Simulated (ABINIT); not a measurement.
# Quasiparticle gap of FeAs2 (Lollingite) in ABINIT

Aim: the G0W0 gap of FeAs2 (Lollingite) on LDA, step by step.

Calculated with ABINIT 10.8.3; LDA and many-body steps on it, plane waves.

**What was measured.**

- Gap 200 meV: transport activation gap from resistivity above 200 K; electrical resistivity, thermal activation fit; bulk crystal (single crystal grown by chemical vapor transport) (“Highly Dispersive Electron Relaxation and Colossal Thermoelectricity in the Correlated Semiconductor FeSb2”, 2013, arxiv:1309.3048).

Most raw output is cut from this account.

## (1) Set-up

The structure is orthorhombic, space group Pnnm (No. 58). The conventional cell has a = 5.301 Å, b = 5.986 Å, c = 2.882 Å, α = 90.00°, β = 90.00°, γ = 90.00°. Fe has 6 As at 2.36 to 2.39 Å nearest. Nearest to As lie 3 Fe at 2.36 to 2.39 Å and 1 As at 2.49 Å. Farther neighbours are not listed.

The cell and positions come from the Crystallography Open Database and are kept as given unless a step says otherwise.

## (2) Ground state

This step: ABINIT 10.8.3; DFT, LDA, plane waves, norm-conserving pseudopotentials.

The ground-state density comes first.

run.abi reads:

```
acell 3*1.0 Angstrom
rprim 
  5.301200000000 0.000000000000 0.000000000000
  0.000000000000 5.985800000000 0.000000000000
  0.000000000000 0.000000000000 2.882200000000
ntypat 2
znucl 26 33
natom 6
typat 1 1 2 2 2 2
xred 
  0.000000000000 0.000000000000 -0.000000000000
  0.500000000000 0.500000000000 0.500000000000
  0.176300000000 0.362400000000 -0.000000000000
  0.823700000000 0.637600000000 -0.000000000000
  0.676300000000 0.137600000000 0.500000000000
  0.323700000000 0.862400000000 0.500000000000
pp_dirpath "pseudos"
pseudos "Fe.upf, As.upf"
ecut 65
ngkpt 4 4 6
nshiftk 1
shiftk 0 0 0
kptopt 1
chksymbreak 0
nband 69
occopt 1
tolvrs 1e-08
nstep 60
prtwf 0
indata_prefix "in"
outdata_prefix "out"
tmpdata_prefix "tmp"
```

Started as:

```bash
$ OMP_NUM_THREADS=1 mpirun -n 8 abinit run.abi > log
```

Elapsed: 11 min, on 8 MPI ranks of Arm Neoverse V1, shared host; peak memory 1.6 GiB; 1.5 h of CPU time.

Numbers from this step:

- total energy: -40433.0344 eV
- gap: 0.2389 eV
- k of the valence top: 0, 0.5, 0.1667
- k of the conduction bottom: 0, 0, 0.3333
- least direct gap: 0.4503 eV
- pressure: -9.320 GPa

The gap is indirect, with the least direct gap 0.21 eV higher.

The cutoff was set for levels, not for stress, so the pressure can be off by some GPa.

## (3) Empty states on the mesh, 2×2×4 mesh, 116 bands

The sums over transitions need many empty states on a uniform mesh; this step solves for them.

run.abi, as its differences from that of step 2:

```diff
@@ -19,3 +19,3 @@
 ecut 65
-ngkpt 4 4 6
+ngkpt 2 2 4
 nshiftk 1
@@ -24,7 +24,10 @@
 chksymbreak 0
-nband 69
-occopt 1
-tolvrs 1e-08
+iscf -2
+irdden 1
+istwfk *1
+nband 116
+nbdbuf 10
+tolwfr 1e-09
 nstep 60
-prtwf 0
+prtvol 0
 indata_prefix "in"
```

It took 2.3 min on 8 MPI ranks; peak memory 1.1 GiB; 18 min of CPU time.

Numbers from this step:

* gap: 0.2727 eV
* k of the valence top: 0, 0.5, 0.25
* k of the conduction bottom: 0, 0, 0.25
* least direct gap: 0.5777 eV
* k points computed: 12
* lowest point of the top converged band, above the valence top: 25.31 eV

On this mesh the gap is 0.273 eV. The earlier step found 0.239 eV, so this mesh misses an edge.

## (4) Screening, 2×2×4 mesh, 106 bands, screening to 98 eV

The RPA dielectric matrix is built and inverted for each q.

This step: RPA screening on LDA, plane waves, norm-conserving pseudopotentials.

run.abi, as its differences from that of step 3:

```diff
@@ -24,10 +24,11 @@
 chksymbreak 0
-iscf -2
-irdden 1
 istwfk *1
-nband 116
-nbdbuf 10
-tolwfr 1e-09
-nstep 60
-prtvol 0
+occopt 1
+irdwfk 1
+optdriver 3
+nband 106
+ecuteps 3.6
+inclvkb 2
+awtr 1
+symchi 1
 indata_prefix "in"
```

Run time: 2.3 min. Hardware: 8 MPI ranks; peak memory 11 GiB.

This step gave:

```yaml
eps_infinity_with_local_fields_on_this_mesh_along_the_program_s_q_direction: 26.95
the_same_without_local_fields: 27.85
plasma_frequency: 43.24 eV
plane_waves_in_the_screening_matrix: 201
```

Local fields lower ε∞ by 3 %. On a Γ-centred mesh this coarse the value itself is usually too large, while a short band sum pulls it down.

## (5) Self-energy, 2×2×4 mesh, 106 bands, screening to 98 eV

The self-energy is evaluated for the states that the input lists, and the levels follow from it, in one-shot runs by the linearised quasiparticle equation.

This step: G0W0 on LDA, plane waves, norm-conserving pseudopotentials.

run.abi, as its differences from that of step 4:

```diff
@@ -27,8 +27,21 @@
 irdwfk 1
-optdriver 3
+optdriver 4
 nband 106
+gwcalctyp 0
+ecutsigx 65
+symsigma 1
+nkptgw 4
+kptgw 
+  0.0000000000 0.5000000000 0.2500000000
+  0.0000000000 0.0000000000 0.2500000000
+  0.5000000000 0.5000000000 0.5000000000
+  0.0000000000 0.0000000000 0.0000000000
+bdgw 
+  61 64
+  61 64
+  61 64
+  61 64
 ecuteps 3.6
-inclvkb 2
-awtr 1
-symchi 1
+irdscr 1
+ppmodel 1
 indata_prefix "in"
```

Elapsed: 24 s, on 8 MPI ranks; peak memory 7.3 GiB.

This step gave:

| Property | Result |
| --- | --- |
| G0W0 gap on the mesh | 0.4290 eV |
| starting gap on the mesh | 0.2727 eV |
| k of the valence top | 0, 0, 0 |
| k of the conduction bottom | 0, 0, 0.25 |
| Z at the valence top | 0.697 |
| Z at the conduction bottom | 0.718 |
| least direct G0W0 gap on the computed points | 0.7220 eV |

The gap on the mesh goes from 0.27 eV to 0.43 eV, a correction of +0.16 eV. The start differs from the 0.24 eV found before because the two sample other k points.

Limits: finite bands, cutoff and mesh; no spin polarisation; d states lean on the start; no spin-orbit coupling; coarse k mesh. v1 is the top filled band, c1 the lowest empty one. The levels before and after the correction (eV, zero at the valence-band top of each column):

|  | conduction bottom | valence top |
| --- | --- | --- |
| Kohn-Sham | 0.27 | 0.00 |
| G0W0 | 0.43 | 0.00 |

|  | level | energy (eV) |
| --- | --- | --- |
| Kohn-Sham | (0 0 0.25) v2 | -0.562 |
| Kohn-Sham | (0 0 0.25) v1 | -0.399 |
| Kohn-Sham | (0 0 0.25) c1 | 0.273 |
| Kohn-Sham | (0 0 0.25) c2 | 1.027 |
| Kohn-Sham | Γ v2 | -0.111 |
| Kohn-Sham | Γ v1 | -0.031 |
| Kohn-Sham | Γ c1 | 1.614 |
| Kohn-Sham | Γ c2 | 2.490 |
| G0W0 | (0 0 0.25) v2 | -0.573 |
| G0W0 | (0 0 0.25) v1 | -0.293 |
| G0W0 | (0 0 0.25) c1 | 0.429 |
| G0W0 | (0 0 0.25) c2 | 1.129 |
| G0W0 | Γ v2 | -0.089 |
| G0W0 | Γ v1 | 0.000 |
| G0W0 | Γ c1 | 1.878 |
| G0W0 | Γ c2 | 2.627 |

## (6) Where the time went

Times are wall times on 8 MPI ranks of Arm Neoverse V1, shared host, good to a factor of about two.

| step | time | share | memory (GiB) |
| --- | --- | --- | --- |
| ground state | 11 min | 70 % | 1.6 |
| empty states on the mesh | 2.3 min | 14 % | 1.1 |
| screening | 2.3 min | 14 % | 11 |
| self-energy | 24 s | 2 % | 7.3 |

## (7) What came out

```json
{"LDA gap": "0.24 eV, indirect", "G0W0 gap on the mesh": "0.43 eV", "G0W0 gap over the zone (rigid shift)": "0.40 eV", "GW settings": "2×2×4 mesh, 106 bands, screening to 98 eV, Godby-Needs plasmon pole", "known limits": "not at the basis limit; mesh may overstate the screening; no spin polarisation; d states lean on the start; no spin-orbit coupling; coarse k mesh"}
```

**Reading.** G0W0 moves the gap on the mesh from 0.27 eV to 0.43 eV (+0.16 eV), with Z of 0.70 and 0.72 at the edges. The mesh misses the band edges by 0.03 eV in all; a rigid shift gives 0.40 eV for the zone. Local fields lower the RPA ε∞ on this mesh from 27.85 to 26.95; a Γ-centred mesh this coarse tends to raise both, most where the direct gap is narrow, while a short band sum lowers them. The dearest step here is «ground state». Against experiment, by G0W0@LDA: the gap of 0.40 eV lies +0.20 eV from the measured 200 meV (transport, 2013). The calculation has static nuclei and no excitons; a measured gap holds zero-point and thermal motion, which mostly lowers it. Bands and cutoff are finite, so the gap is not at the basis limit. The miss can reach some tenths of an eV and take either sign; the mesh is an error of its own. The 2×2×4 mesh is coarse for this cell, which bears on the long-range parts of exchange and screening. The RPA ε∞ on this mesh reaches over 25; with a narrow direct gap a coarse mesh can overstate it, and the correction is then too small. The runs have no spin polarisation. For a closed low-spin shell that is the natural state; where a d or f shell is open it is a constraint, and the gap is then not the crystal's own. With d states at the gap, one-shot GW leans hard on its start. The many-body steps are scalar-relativistic: spin-orbit coupling is not in them.

[Paths, hosts, dates, memory and timing lines, banners, echoed tables and standing remarks are left out of the program output.]

[Logs are printed without paths, hosts, clocks, repeated set-up lines and the standing remarks that a program may print on its own settings, such as how far it seeks lower states.]

[Runs of the session that timed out or met a known fault of the program may be left out.]

[Hosts, paths, dates, database ids (printed as entryN), source tags and the programs' standing remarks are cut or masked in the printed files.]

[G0W0 gaps are taken among the corrected bands and points alone; a level outside them can change the order at an edge.]

[Where the unnamed code stands beside ABINIT at settings called matched, ABINIT's density can come from a denser mesh and the files from another edition; pairs whose starting gaps differed by over 0.03 eV were left out, so agreement reads better than it is.]
